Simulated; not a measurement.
# CsPbI2Br (P4/mmm): the gap up the ladder of methods

What gap does each level of theory give for CsPbI2Br (P4/mmm), and in what time?

Method: density functionals, hybrids and G0W0, plane waves, PAW.

Most raw output is cut from this account.

In doubt: masses and optical values from hybrid runs of this build are listed as unsure (step 10), which bears on the screening that GW takes from such a start.

### Step 1. The starting structure

Symmetry: P4/mmm, No. 123, tetragonal system. Conventional cell: a = 6.375 Å, b = 6.375 Å, c = 5.962 Å, α = 90.00°, β = 90.00°, γ = 90.00°. Nearest to Cs lie 8 I at 4.36 Å and 4 Br at 4.51 Å. Pb has 2 Br at 2.98 Å and 4 I at 3.19 Å nearest. Nearest to I lie 2 Pb at 3.19 Å and 4 Cs at 4.36 Å. Nearest to Br lie 2 Pb at 2.98 Å and 4 Cs at 4.51 Å. Farther neighbours and most contacts between anions are not listed.

The cell and positions are those that the Materials Project relaxed with its own functionals (PBE, PBE+U or r2SCAN), kept fixed. Spin-orbit coupling is left out unless a step names it.

The logs state that the PAW files were generated under PBE.

### Step 2. LDA on the 4×4×4 mesh

This step: DFT, LDA, plane waves, PAW; PAW set soft_1.

File input.yaml:

```yaml
crystal:
  lattice:
    - [6.375296, 0.0, 0.0]
    - [0.0, 6.375296, 0.0]
    - [0.0, 0.0, 5.96222]
  atoms:
    - { symbol: Cs, position: [0.5, 0.5, 0.5] }
    - { symbol: Pb, position: [0.0, 0.0, 0.0] }
    - { symbol: I, position: [0.0, 0.5, 0.0] }
    - { symbol: I, position: [0.5, 0.0, 0.0] }
    - { symbol: Br, position: [0.0, 0.0, 0.5] }
kpoints:
  mp_grid: { grid: [4, 4, 4] }
  band_path:
    path:
      - [0.0, 0.0, 0.0]
      - [0.0, 0.5, 0.0]
      - [0.5, 0.5, 0.0]
      - [0.0, 0.0, 0.5]
      - [0.0, 0.5, 0.5]
      - [0.5, 0.5, 0.5]
    npoints: 1
hamiltonian:
  xc: lda
  pseudopotentials: { kind: paw, paw: { folder: soft_1 }, xc_functional: pbe }
scf:
  occupations: { method: fixed }
  n_extra_bands: 5
output:
  eigenvalues: true
  forces: true
  stress: true
  write_density: true
  write_potential: true
  elf: true
  volumetric_format: npy
```

Command:

```
$ dft run input.yaml --threads 2 --pin off --max-ram 92160MiB --backend cuda --events-out ev --progress --plain --runs-dir out --devices 1 --max-vram 13GiB
```

It took 9.1 s on 1 × NVIDIA H100 80GB HBM3 (shared by 6 runs) with 2 threads of AMD EPYC 7R13 (Zen 3), shared host; peak memory 1 GiB.

Numbers from this step:

| Property | Result |
| --- | --- |
| pressure | -1.713 GPa |
| gap | 1.360 eV |
| valence top at | A |
| conduction bottom at | A |
| least direct gap | 1.360 eV |

Over mesh and listed points the gap is 1.360 eV, direct, at k = (0.500, 0.500, 0.500).

### Step 3. PBEsol on the 4×4×4 mesh

This step: DFT, PBEsol, plane waves, PAW; PAW set soft_1.

Changes to input.yaml since step 2:

```diff
@@ -23,3 +23,3 @@
 hamiltonian:
-  xc: lda
+  xc: pbesol
   pseudopotentials: { kind: paw, paw: { folder: soft_1 }, xc_functional: pbe }
@@ -32,5 +32 @@
   stress: true
-  write_density: true
-  write_potential: true
-  elf: true
-  volumetric_format: npy
```

Wall time 6 s (1 × NVIDIA H100 80GB HBM3 (shared by 6 runs) with 2 threads); peak memory 0.99 GiB; 8.2 s of CPU time.

This step gave:

```
pressure             : -0.7972 GPa
gap                  : 1.392 eV
valence top at       : A
conduction bottom at : A
least direct gap     : 1.392 eV
```

Over mesh and listed points the gap is 1.392 eV, direct, at k = (0.500, 0.500, 0.500). PBEsol against LDA: 1.392 − 1.360 = +0.032 eV, with the same mesh, files and cutoff, and both edges at the same k points.

### Step 4. PBE on the 4×4×4 mesh

Levels along a band path and on the mesh show where this functional puts the band edges.

This step: DFT, PBE, plane waves, PAW; PAW set soft_1.

File input.yaml:

```yaml
crystal:
  lattice:
    - [6.375296, 0.0, 0.0]
    - [0.0, 6.375296, 0.0]
    - [0.0, 0.0, 5.96222]
  atoms:
    - { symbol: Cs, position: [0.5, 0.5, 0.5] }
    - { symbol: Pb, position: [0.0, 0.0, 0.0] }
    - { symbol: I, position: [0.0, 0.5, 0.0] }
    - { symbol: I, position: [0.5, 0.0, 0.0] }
    - { symbol: Br, position: [0.0, 0.0, 0.5] }
kpoints:
  mp_grid: { grid: [4, 4, 4] }
  band_path:
    path:
      - [[0.0, 0.0, 0.0], [0.0, 0.5, 0.0], [0.5, 0.5, 0.0], [0.0, 0.0, 0.0], [0.0, 0.0, 0.5], [0.0, 0.5, 0.5], [0.5, 0.5, 0.5], [0.0, 0.0, 0.5]]
      - [[0.0, 0.5, 0.0], [0.0, 0.5, 0.5]]
      - [[0.5, 0.5, 0.0], [0.5, 0.5, 0.5]]
    npoints: 10
hamiltonian:
  xc: pbe
  pseudopotentials: { kind: paw, paw: { folder: soft_1 } }
scf:
  occupations: { method: fermi_dirac, width: 0.02 }
  n_extra_bands: 5
output:
  eigenvalues: true
  forces: true
  stress: true
  write_density: true
  write_potential: true
  elf: true
  volumetric_format: npy
```

Elapsed: 11 s, on 1 × NVIDIA H100 80GB HBM3 (shared by 6 runs) with 2 threads; peak memory 1.1 GiB.

This step gave:

```yaml
pressure: 0.3397 GPa
gap: 1.470 eV
valence_top_at: A
conduction_bottom_at: A
least_direct_gap: 1.470 eV
```

Over mesh and path the gap is 1.470 eV, direct, at k = (0.500, 0.500, 0.500). PBE against PBEsol: 1.470 − 1.392 = +0.078 eV, with the same mesh, files and cutoff, and both edges at the same k points.

### Step 5. PBE+SOC on the 4×4×4 mesh

This run has two-component orbitals with spin-orbit coupling.

This step: DFT, PBE with spin-orbit coupling, plane waves, PAW; PAW set soft_1.

File input.yaml:

```yaml
crystal:
  lattice:
    - [6.375296, 0.0, 0.0]
    - [0.0, 6.375296, 0.0]
    - [0.0, 0.0, 5.96222]
  atoms:
    - { symbol: Cs, position: [0.5, 0.5, 0.5] }
    - { symbol: Pb, position: [0.0, 0.0, 0.0] }
    - { symbol: I, position: [0.0, 0.5, 0.0] }
    - { symbol: I, position: [0.5, 0.0, 0.0] }
    - { symbol: Br, position: [0.0, 0.0, 0.5] }
kpoints:
  mp_grid: { grid: [4, 4, 4] }
  band_path:
    path:
      - [0.0, 0.0, 0.0]
      - [0.0, 0.5, 0.0]
      - [0.5, 0.5, 0.0]
      - [0.0, 0.0, 0.5]
      - [0.0, 0.5, 0.5]
      - [0.5, 0.5, 0.5]
    npoints: 1
hamiltonian:
  xc: pbe
  pseudopotentials: { kind: paw_fr, paw: { folder: soft_1 } }
scf:
  occupations: { method: fixed }
  n_extra_bands: 10
magnetization:
  noncollinear: true
  spin_orbit: true
output:
  eigenvalues: true
  forces: true
  stress: true
```

The job ended after 10 s (1 × NVIDIA H100 80GB HBM3 (shared by 6 runs) with 2 threads; peak memory 1.1 GiB; 16 s of CPU time).

This step gave:

```
pressure             : 0.3180 GPa
gap                  : 0.2775 eV
valence top at       : A
conduction bottom at : A
least direct gap     : 0.2775 eV
```

Over mesh and listed points the gap is 0.277 eV, direct, at k = (0.500, 0.500, 0.500). PBE+SOC against PBE: 0.277 − 1.470 = −1.193 eV. The runs also differ in occupations, so how much of this comes from spin-orbit coupling alone is not known. The spin-orbit run sees mesh and listed points alone, so its gap is an upper bound: the coupling can move an edge off these points, and the change over the zone, its sign included where it is small, is not known. The order of the bands was not checked, so with a gap cut this far they may have crossed.

### Step 6. r2SCAN on the 4×4×4 mesh

r2SCAN is a meta-GGA: it depends on the kinetic-energy density as well as on the density and its gradient.

This step: DFT, r2SCAN, plane waves, PAW; PAW set soft_1.

input.yaml, the sections that differ from step 5:

```yaml
hamiltonian:
  xc: r2scan
  pseudopotentials: { kind: paw, paw: { folder: soft_1 } }
scf:
  occupations: { method: fixed }
  n_extra_bands: 5
output:
  eigenvalues: true
  forces: true
  stress: true
  write_density: true
  write_potential: true
  elf: true
  volumetric_format: npy
# crystal, kpoints: as in step 5
# magnetization: removed
```

Run time: 11 s. Hardware: 1 × NVIDIA H100 80GB HBM3 (shared by 6 runs) with 2 threads; peak memory 1.3 GiB; 8.7 s of CPU time.

Numbers from this step:

- pressure: -0.1593 GPa
- gap: 1.795 eV
- valence top at: A
- conduction bottom at: A
- least direct gap: 1.795 eV

Over mesh and listed points the gap is 1.795 eV, direct, at k = (0.500, 0.500, 0.500). r2SCAN against PBE: 1.795 − 1.470 = +0.325 eV. The runs also differ in plane-wave cutoff (420 eV and 500 eV), so how much of this comes from the functional alone is not known.

### Step 7. HSE06 on the 2×2×4 mesh

HSE06 mixes in a quarter of exact exchange at short range.

This step: DFT, HSE06, plane waves, PAW; PAW set soft_1.

input.yaml, the sections that differ from step 6:

```yaml
kpoints:
  mp_grid: { grid: [2, 2, 4] }
  band_path:
    path:
      - [0.0, 0.0, 0.0]
      - [0.0, 0.5, 0.0]
      - [0.5, 0.5, 0.0]
      - [0.0, 0.0, 0.5]
      - [0.0, 0.5, 0.5]
      - [0.5, 0.5, 0.5]
    npoints: 1
hamiltonian:
  xc: hse06
  pseudopotentials: { kind: paw, paw: { folder: soft_1 } }
output:
  eigenvalues: true
# crystal, scf: as in step 6
```

The job ended after 24 s (1 × NVIDIA H100 80GB HBM3 (shared by 6 runs) with 2 threads; peak memory 1.3 GiB).

Numbers from this step:

```yaml
gap: 2.065 eV
valence_top_at: A
conduction_bottom_at: A
least_direct_gap: 2.065 eV
exact_exchange_fraction: 0.25
```

Over mesh and listed points the gap is 2.065 eV, direct, at k = (0.500, 0.500, 0.500). HSE06 against PBE: 2.065 − 1.470 = +0.595 eV. The runs also differ in mesh (4×4×4 and 2×2×4), so how much of this comes from the functional alone is not known.

### Step 8. PBE0 on the 2×2×4 mesh

PBE0 mixes in a quarter of exact exchange at all distances.

This step: DFT, PBE0, plane waves, PAW; PAW set soft_1.

Changes to input.yaml since step 7:

```diff
@@ -23,3 +23,3 @@
 hamiltonian:
-  xc: hse06
+  xc: pbe0
   pseudopotentials: { kind: paw, paw: { folder: soft_1 } }
@@ -30 +30,5 @@
   eigenvalues: true
+  write_density: true
+  write_potential: true
+  elf: true
+  volumetric_format: npy
```

Wall time 21 s (1 × NVIDIA H100 80GB HBM3 (shared by 6 runs) with 2 threads); peak memory 1.3 GiB.

Numbers from this step:

```yaml
gap: 2.735 eV
valence_top_at: A
conduction_bottom_at: A
least_direct_gap: 2.735 eV
exact_exchange_fraction: 0.25
```

Over mesh and listed points the gap is 2.735 eV, direct, at k = (0.500, 0.500, 0.500). PBE0 against HSE06: 2.735 − 2.065 = +0.670 eV, with the same mesh, files and cutoff, and both edges at the same k points.

### Step 9. G0W0@PBE, 4×4×4 mesh, 1010 empty bands, screening to 150 eV, PAW set soft_1 files

G0W0 replaces the xc potential by a self-energy built once from the orbitals of the start. Levels are corrected in the window of bands that the input names, at points of the mesh.

This step: G0W0 on PBE, plane waves, PAW; PAW set soft_1.

File input.yaml:

```yaml
crystal:
  lattice:
    - [6.375296, 0.0, 0.0]
    - [0.0, 6.375296, 0.0]
    - [0.0, 0.0, 5.96222]
  atoms:
    - { symbol: Cs, position: [0.5, 0.5, 0.5] }
    - { symbol: Pb, position: [0.0, 0.0, 0.0] }
    - { symbol: I, position: [0.0, 0.5, 0.0] }
    - { symbol: I, position: [0.5, 0.0, 0.0] }
    - { symbol: Br, position: [0.0, 0.0, 0.5] }
kpoints:
  mp_grid: { grid: [4, 4, 4] }
hamiltonian:
  xc: pbe
  pseudopotentials: { kind: paw, paw: { folder: soft_1 } }
scf:
  occupations: { method: fixed }
gw:
  n_empty_bands: 1010
  ecut_chi: 150.0
  qp_bands: [v2, c2]
  qp_kpoints: band_edges
  screening: { model: contour_deformation }
```

Run time: 2.8 min. Hardware: 1 × NVIDIA H100 80GB HBM3 (shared by 6 runs) with 2 threads; peak memory 6 GiB.

Numbers from this step:

* bands summed: 1042
* RPA ε∞ on this mesh (eigenvalues): 5.172, 6.853, 6.853
* plane waves in the screening matrix: 995
* G0W0 gap over the corrected points: 2.436 eV
* k of the valence top: -0.5, -0.5, -0.5
* k of the conduction bottom: -0.5, -0.5, -0.5
* starting gap on the mesh: 1.470 eV
* Z at the valence top: 0.7649
* Z at the conduction bottom: 0.7791
* least direct G0W0 gap over the corrected points: 2.436 eV

Over 7 of 18 irreducible mesh points the G0W0 gap is 2.436 eV, direct, at k = (-0.500, -0.500, -0.500). The PBE gap of this run on the mesh is 1.470 eV. The two states that bound the G0W0 gap lie that far apart at the start, so the correction of the gap is 2.436 − 1.470 = +0.966 eV.

### Step 10. G0W0@HSE06, 4×4×4 mesh, 1010 empty bands, screening to 150 eV, PAW set soft_1 files

This step: G0W0 on HSE06, plane waves, PAW; PAW set soft_1.

Changes to input.yaml since step 9:

```diff
@@ -14,3 +14,3 @@
 hamiltonian:
-  xc: pbe
+  xc: hse06
   pseudopotentials: { kind: paw, paw: { folder: soft_1 } }
```

Run time: 4.8 min. Hardware: 1 × NVIDIA H100 80GB HBM3 (shared by 6 runs) with 2 threads; peak memory 6.5 GiB; 6.5 min of CPU time.

This step gave:

```yaml
bands_summed: 1042
rpa_eps_infinity_on_this_mesh_eigenvalues: 3.986, 5.061, 5.061
plane_waves_in_the_screening_matrix: 995
g0w0_gap_over_the_corrected_points: 2.765 eV
k_of_the_valence_top: -0.5, -0.5, -0.5
k_of_the_conduction_bottom: -0.5, -0.5, -0.5
starting_gap_on_the_mesh: 2.002 eV
z_at_the_valence_top: 0.7955
z_at_the_conduction_bottom: 0.8062
least_direct_g0w0_gap_over_the_corrected_points: 2.765 eV
```

Over 7 of 18 irreducible mesh points the G0W0 gap is 2.765 eV, direct, at k = (-0.500, -0.500, -0.500). The HSE06 gap of this run on the mesh is 2.002 eV. The two states that bound the G0W0 gap lie that far apart at the start, so the correction of the gap is 2.765 − 2.002 = +0.763 eV. G0W0@HSE06 against G0W0@PBE with 1042 bands: 2.765 − 2.436 = +0.329 eV, with the same mesh, files and cutoffs, and both edges at the same k points.

(Part 1 of 2 ends here.)

[Paths, hosts, dates, memory and timing lines, banners, echoed tables and standing remarks are left out of the program output.]

[Logs are printed without paths, hosts, clocks, repeated set-up lines and the standing remarks that a program may print on its own settings, such as how far it seeks lower states.]

[Runs of the session that timed out or met a known fault of the program may be left out.]

[Cells called generated may have been cut or substituted from an entry of the Crystallography Open Database or the Materials Project.]

[Hosts, paths, dates, database ids (printed as entryN), source tags and the programs' standing remarks are cut or masked in the printed files.]

[Where an RPA ε∞ is given, it is that of the G0W0 mesh and is not shown converged in it. Names of k-points follow the symmetry that the program found, which can be lower than the space group named. Band edges on a path are those of the sampled points; other points can move an edge, and change direct to indirect where valleys lie close.]

[Hybrid gaps are those of their k-mesh and are not shown converged in it.]
